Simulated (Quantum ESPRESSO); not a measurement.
# TlCl: valence-band photoemission, part 6 of 20

Aim: the valence spectrum of TlCl from He I to hard X-rays, and which orbitals make each feature.

Quantum ESPRESSO 7.5; DFT, PBE, plane waves, ultrasoft GBRV pseudopotentials, scalar-relativistic (the session's first sound run).

So far. Step 5 (The base run: bands): The path shows a direct gap of 2.08 eV (valence top at X, conduction bottom at X). Step 6 (With spin–orbit coupling: self-consistent run): The run ends at a pressure of 1.10 GPa.

The database entry behind the starting cell differs from later determinations by our own check (0.1 to 0.3 % short, probably kX units), so it need not match the best structure at ambient conditions.

**7. With spin–orbit coupling: levels for the DOS**

Level of this step: DFT, PBE, plane waves, norm-conserving PseudoDojo pseudopotentials, with spin-orbit coupling (Quantum ESPRESSO).

The levels for the density of states are solved on the fixed potential, without another SCF cycle.

nscf.in reads:

```
&control
  calculation = 'nscf'
  prefix = 'pes'
  outdir = './tmp'
  pseudo_dir = './pp'
  verbosity = 'high'
/
&system
  ibrav = 0
  nat = 2
  ntyp = 2
  ecutwfc = 62.0
  ecutrho = 248.0
  occupations = 'smearing'
  nbnd = 36
  smearing = 'fd'
  degauss = 0.00147
  noncolin = .true.
  lspinorb = .true.
/
&electrons
  conv_thr = 1.2e-08
  mixing_beta = 0.5
  electron_maxstep = 120
  diago_full_acc = .true.
/
ATOMIC_SPECIES
Tl 204.3800 Tl.upf
Cl 35.4500 Cl.upf
CELL_PARAMETERS angstrom
 3.834000000 0.000000000 0.000000000
 0.000000000 3.834000000 0.000000000
 0.000000000 0.000000000 3.834000000
ATOMIC_POSITIONS crystal
Tl 0.000000000 0.000000000 0.000000000
Cl 0.500000000 0.500000000 0.500000000
K_POINTS automatic
12 12 12 0 0 0
```

On the command line:

```console
> OMP_NUM_THREADS=1 mpirun -n 4 pw.x -nk 4 -in nscf.in > nscf.out
```

Output:

```text
[banner, memory and clock lines left out]
Program PWSCF v.7.5 starts

          URL

     Atomic positions and unit cell read from directory:
     ./tmp/pes.save/

     Message from routine setup:
     using ibrav=0 with symmetry is DISCOURAGED, use correct ibrav instead

     G-vector sticks info

     bravais-lattice index     =            0
     lattice parameter (alat)  =       7.2452  a.u.
     unit-cell volume          =     380.3233 (a.u.)^3
     number of atoms/cell      =            2
     number of atomic types    =            2
     number of electrons       =        20.00
     number of Kohn-Sham states=           36
     kinetic-energy cutoff     =      62.0000  Ry
     charge density cutoff     =     248.0000  Ry
     Exchange-correlation= PBE
                           (   1   4   3   4   0   0   0)
     Non magnetic calculation with spin-orbit

     celldm(1)=   7.245210  celldm(2)=   0.000000  celldm(3)=   0.000000
     celldm(4)=   0.000000  celldm(5)=   0.000000  celldm(6)=   0.000000

     crystal axes: (cart. coord. in units of alat)
               a(1) = (   1.000000   0.000000   0.000000 )
               a(2) = (   0.000000   1.000000   0.000000 )
               a(3) = (   0.000000   0.000000   1.000000 )

     reciprocal axes: (cart. coord. in units 2 pi/alat)
               b(1) = (  1.000000  0.000000  0.000000 )
               b(2) = (  0.000000  1.000000  0.000000 )
               b(3) = (  0.000000  0.000000  1.000000 )

     PseudoPot. # 1 for Tl read from file:
     ./pp/Tl.upf
     Pseudo is Norm-conserving + core correction, Zval = 13.0
     Generated using ONCVPSP code by D. R. Hamann
     Using radial grid of 2130 points, 10 beta functions with:
                l(1) =   0
                l(2) =   0
                l(3) =   1
                l(4) =   1
                l(5) =   1
                l(6) =   1
                l(7) =   2
                l(8) =   2
                l(9) =   2
               l(10) =   2

     PseudoPot. # 2 for Cl read from file:
     ./pp/Cl.upf
     Pseudo is Norm-conserving + core correction, Zval =  7.0
     Generated using ONCVPSP code by D. R. Hamann
     Using radial grid of 1028 points, 10 beta functions with:
                l(1) =   0
                l(2) =   0
                l(3) =   1
                l(4) =   1
                l(5) =   1
                l(6) =   1
                l(7) =   2
                l(8) =   2
                l(9) =   2
               l(10) =   2

     atomic species   valence    mass     pseudopotential
     Tl               13.00   204.38000     Tl( 1.00)
     Cl                7.00    35.45000     Cl( 1.00)

     48 Sym. Ops., with inversion, found

                                    s                        frac. trans.

      isym =  1     identity

 cryst.   s( 1) = (     1          0          0      )
                  (     0          1          0      )
                  (     0          0          1      )

 cart.    s( 1) = (  1.0000000  0.0000000  0.0000000 )
                  (  0.0000000  1.0000000  0.0000000 )
                  (  0.0000000  0.0000000  1.0000000 )

      isym =  2     180 deg rotation - cart. axis [0,0,1]

 cryst.   s( 2) = (    -1          0          0      )
                  (     0         -1          0      )
                  (     0          0          1      )

 cart.    s( 2) = ( -1.0000000  0.0000000  0.0000000 )
                  (  0.0000000 -1.0000000  0.0000000 )
                  (  0.0000000  0.0000000  1.0000000 )

      isym =  3     180 deg rotation - cart. axis [0,1,0]

 cryst.   s( 3) = (    -1          0          0      )
                  (     0          1          0      )
                  (     0          0         -1      )

 cart.    s( 3) = ( -1.0000000  0.0000000  0.0000000 )
                  (  0.0000000  1.0000000  0.0000000 )
                  (  0.0000000  0.0000000 -1.0000000 )

      isym =  4     180 deg rotation - cart. axis [1,0,0]

 cryst.   s( 4) = (     1          0          0      )
                  (     0         -1          0      )
                  (     0          0         -1      )

 cart.    s( 4) = (  1.0000000  0.0000000  0.0000000 )
                  (  0.0000000 -1.0000000  0.0000000 )
                  (  0.0000000  0.0000000 -1.0000000 )

      isym =  5     180 deg rotation - cart. axis [1,1,0]

 cryst.   s( 5) = (     0          1          0      )
[...]
cart.    s( 5) = (  0.0000000  1.0000000  0.0000000 )
[...]
isym =  6     180 deg rotation - cart. axis [1,-1,0]

 cryst.   s( 6) = (     0         -1          0      )
[...]
cart.    s( 6) = (  0.0000000 -1.0000000  0.0000000 )
[...]
isym =  7      90 deg rotation - cart. axis [0,0,-1]

 cryst.   s( 7) = (     0         -1          0      )
[...]
cart.    s( 7) = (  0.0000000  1.0000000  0.0000000 )
[...]
isym =  8      90 deg rotation - cart. axis [0,0,1]

 cryst.   s( 8) = (     0          1          0      )
[...]
cart.    s( 8) = (  0.0000000 -1.0000000  0.0000000 )
[...]
isym =  9     180 deg rotation - cart. axis [1,0,1]

 cryst.   s( 9) = (     0          0          1      )
[...]
cart.    s( 9) = (  0.0000000  0.0000000  1.0000000 )
[...]
isym = 10     180 deg rotation - cart. axis [-1,0,1]

 cryst.   s(10) = (     0          0         -1      )
[...]
cart.    s(10) = (  0.0000000  0.0000000 -1.0000000 )
[...]
isym = 11      90 deg rotation - cart. axis [0,1,0]

 cryst.   s(11) = (     0          0         -1      )
[...]
cart.    s(11) = (  0.0000000  0.0000000  1.0000000 )
[...]
isym = 12      90 deg rotation - cart. axis [0,-1,0]

 cryst.   s(12) = (     0          0          1      )
[...]
cart.    s(12) = (  0.0000000  0.0000000 -1.0000000 )
[...]
isym = 13     180 deg rotation - cart. axis [0,1,1]

 cryst.   s(13) = (    -1          0          0      )
[...]
cart.    s(13) = ( -1.0000000  0.0000000  0.0000000 )
[...]
isym = 14     180 deg rotation - cart. axis [0,1,-1]

 cryst.   s(14) = (    -1          0          0      )
[...]
cart.    s(14) = ( -1.0000000  0.0000000  0.0000000 )
[...]
isym = 15      90 deg rotation - cart. axis [-1,0,0]

 cryst.   s(15) = (     1          0          0      )
[...]
1.0000   1.0000   1.0000   1.0000   0.0000   0.0000   0.0000   0.0000
     0.0000   0.0000   0.0000   0.0000   0.0000   0.0000   0.0000   0.0000
     0.0000   0.0000   0.0000   0.0000

          k = 0.0000 0.0000 0.0833 (  3122 PWs)   bands (ev):

    -8.3813  -8.3813  -5.6634  -5.6634  -5.6607  -5.6607  -3.5253  -3.5253
    -3.5207  -3.5207  -3.3669  -3.3669   0.8036   0.8036   3.7629   3.7629
     3.9481   3.9481   3.9688   3.9688  11.3756  11.3756  12.8870  12.8870
    13.2617  13.2617  13.7224  13.7224  14.1613  14.1613  18.3448  18.3448
    19.2244  19.2244  19.2745  19.2745

     occupation numbers
     1.0000   1.0000   1.0000   1.0000   1.0000   1.0000   1.0000   1.0000
     1.0000   1.0000   1.0000   1.0000   1.0000   1.0000   1.0000   1.0000
     1.0000   1.0000   1.0000   1.0000   0.0000   0.0000   0.0000   0.0000
     0.0000   0.0000   0.0000   0.0000   0.0000   0.0000   0.0000   0.0000
     0.0000   0.0000   0.0000   0.0000

          k = 0.0000 0.0000 0.1667 (  3118 PWs)   bands (ev):

[...]
19.2780  19.2780  19.3078  19.3078

     occupation numbers
[...]
0.0000   0.0000   0.0000   0.0000

          k = 0.0000 0.0000 0.2500 (  3118 PWs)   bands (ev):

[...]
19.2267  19.2267  19.3199  19.3199

     occupation numbers
[...]
0.0000   0.0000   0.0000   0.0000

          k = 0.0000 0.0000 0.3333 (  3118 PWs)   bands (ev):

[...]
19.3194  19.3194  19.5442  19.5442

     occupation numbers
[...]
0.0000   0.0000   0.0000   0.0000

          k = 0.0000 0.0000 0.4167 (  3138 PWs)   bands (ev):

[...]
19.3195  19.3195  20.0054  20.0054

     occupation numbers
[...]
0.0000   0.0000   0.0000   0.0000

          k = 0.0000 0.0000-0.5000 (  3178 PWs)   bands (ev):

[...]
19.3195  19.3195  20.1495  20.1495

     occupation numbers
[...]
0.0000   0.0000   0.0000   0.0000

          k = 0.0000 0.0833 0.0833 (  3113 PWs)   bands (ev):

[...]
18.9076  18.9076  19.4021  19.4021

     occupation numbers
[...]
0.0000   0.0000   0.0000   0.0000

          k = 0.0000 0.0833 0.1667 (  3111 PWs)   bands (ev):

[...]
occupation numbers
[...]
k = 0.0000 0.0833 0.2500 (  3134 PWs)   bands (ev):

[...]
occupation numbers
[...]
k = 0.0000 0.0833 0.3333 (  3125 PWs)   bands (ev):

[...]
occupation numbers
[...]
k = 0.0000 0.0833 0.4167 (  3131 PWs)   bands (ev):

[...]
occupation numbers
[...]
k = 0.0000 0.0833-0.5000 (  3150 PWs)   bands (ev):

[...]
occupation numbers
[...]
k = 0.0000 0.1667 0.1667 (  3135 PWs)   bands (ev):

[...]
occupation numbers
[...]
k = 0.0000 0.1667 0.2500 (  3131 PWs)   bands (ev):

[...]
occupation numbers
[...]
k = 0.0000 0.1667 0.3333 (  3118 PWs)   bands (ev):

[...]
occupation numbers
[...]
k = 0.0000 0.1667 0.4167 (  3131 PWs)   bands (ev):

[...]
k = 0.0000 0.1667-0.5000 (  3126 PWs)   bands (ev):

[...]
k = 0.0000 0.2500 0.2500 (  3129 PWs)   bands (ev):

[...]
k = 0.0000 0.2500-0.5000 (  3134 PWs)   bands (ev):

[...]
k = 0.0000 0.3333-0.5000 (  3136 PWs)   bands (ev):

[...]
k = 0.0000 0.4167-0.5000 (  3148 PWs)   bands (ev):

[...]
k = 0.0000-0.5000-0.5000 (  3136 PWs)   bands (ev):

[...]
k = 0.0833 0.0833-0.5000 (  3140 PWs)   bands (ev):

[...]
k = 0.0833 0.1667-0.5000 (  3130 PWs)   bands (ev):

[...]
k = 0.0833 0.2500-0.5000 (  3134 PWs)   bands (ev):

[...]
k = 0.0833 0.3333-0.5000 (  3136 PWs)   bands (ev):

[...]
k = 0.0833 0.4167-0.5000 (  3148 PWs)   bands (ev):

[...]
k = 0.0833-0.5000-0.5000 (  3140 PWs)   bands (ev):

[...]
k = 0.1667 0.1667-0.5000 (  3150 PWs)   bands (ev):

[...]
k = 0.1667 0.2500-0.5000 (  3150 PWs)   bands (ev):

[...]
k = 0.1667 0.3333-0.5000 (  3154 PWs)   bands (ev):

[...]
k = 0.1667 0.4167-0.5000 (  3142 PWs)   bands (ev):

[...]
k = 0.1667-0.5000-0.5000 (  3124 PWs)   bands (ev):

[...]
k = 0.2500 0.2500 0.4167 (  3137 PWs)   bands (ev):

[...]
k = 0.2500 0.2500-0.5000 (  3140 PWs)   bands (ev):

[...]
k = 0.2500 0.3333 0.3333 (  3140 PWs)   bands (ev):

[...]
k = 0.2500 0.3333 0.4167 (  3142 PWs)   bands (ev):

[...]
k = 0.2500 0.3333-0.5000 (  3144 PWs)   bands (ev):

[...]
k = 0.2500 0.4167 0.4167 (  3140 PWs)   bands (ev):

[...]
k = 0.2500 0.4167-0.5000 (  3140 PWs)   bands (ev):

[...]
k = 0.2500-0.5000-0.5000 (  3136 PWs)   bands (ev):

[...]
k = 0.3333 0.3333 0.3333 (  3145 PWs)   bands (ev):

[...]
k = 0.3333 0.3333 0.4167 (  3139 PWs)   bands (ev):

[...]
k = 0.3333 0.3333-0.5000 (  3136 PWs)   bands (ev):

[...]
occupation numbers
[...]
k = 0.3333 0.4167 0.4167 (  3139 PWs)   bands (ev):

[...]
occupation numbers
[...]
k = 0.3333 0.4167-0.5000 (  3140 PWs)   bands (ev):

[...]
occupation numbers
[...]
k = 0.3333-0.5000-0.5000 (  3140 PWs)   bands (ev):

[...]
occupation numbers
[...]
k = 0.4167 0.4167 0.4167 (  3136 PWs)   bands (ev):

[...]
21.7687  21.7687  22.0570  22.0570

     occupation numbers
[...]
0.0000   0.0000   0.0000   0.0000

          k = 0.4167 0.4167-0.5000 (  3136 PWs)   bands (ev):

[...]
21.8183  21.8183  22.0471  22.0471

     occupation numbers
[...]
0.0000   0.0000   0.0000   0.0000

          k = 0.4167-0.5000-0.5000 (  3148 PWs)   bands (ev):

[...]
21.8246  21.8246  22.0163  22.0163

     occupation numbers
[...]
0.0000   0.0000   0.0000   0.0000

          k =-0.5000-0.5000-0.5000 (  3112 PWs)   bands (ev):

    -7.8482  -7.8482  -5.6419  -5.6419  -5.6419  -5.6419  -3.5874  -3.5874
    -3.3975  -3.3975  -3.3975  -3.3975   3.2795   3.2795   3.3503   3.3503
     3.3975   3.3975   3.3975   3.3975   7.0143   7.0143   8.3027   8.3027
     8.3027   8.3027  18.2313  18.2313  18.2313  18.2313  18.2944  18.2944
    21.8520  21.8520  21.8520  21.8520

     occupation numbers
     1.0000   1.0000   1.0000   1.0000   1.0000   1.0000   1.0000   1.0000
     1.0000   1.0000   1.0000   1.0000   1.0000   1.0000   1.0000   1.0000
     1.0000   1.0000   1.0000   1.0000   0.0000   0.0000   0.0000   0.0000
     0.0000   0.0000   0.0000   0.0000   0.0000   0.0000   0.0000   0.0000
     0.0000   0.0000   0.0000   0.0000

     the Fermi energy is     5.8658 ev
     (compare with:     5.8869 eV, computed in scf)

     XML data file, pseudopotentials, collected wavefunctions

                                        0.00s GPU  (    1308 calls)
```

It took 78 s on 4 MPI ranks of Arm Neoverse V1, shared host; 5.2 min of CPU time.

Numbers from this step:

* Fermi energy: 5.866 eV

(Part 6 of 20 ends here.)

[Logs are printed without paths, hosts, clocks, repeated set-up lines and the standing remarks that a program may print on its own settings, such as how far it seeks lower states.]

[Hosts, paths, dates, database ids (printed as entryN), source tags and the programs' standing remarks are cut or masked in the printed files.]

[Maps of the electrostatic potential energy from the unnamed code leave out the sawtooth potential of an applied field or a dipole correction, so their vacuum need not be flat; work functions include it.]

[Peak lists hold at most the 14 tallest peaks of each spectrum; further lines can be left out.]
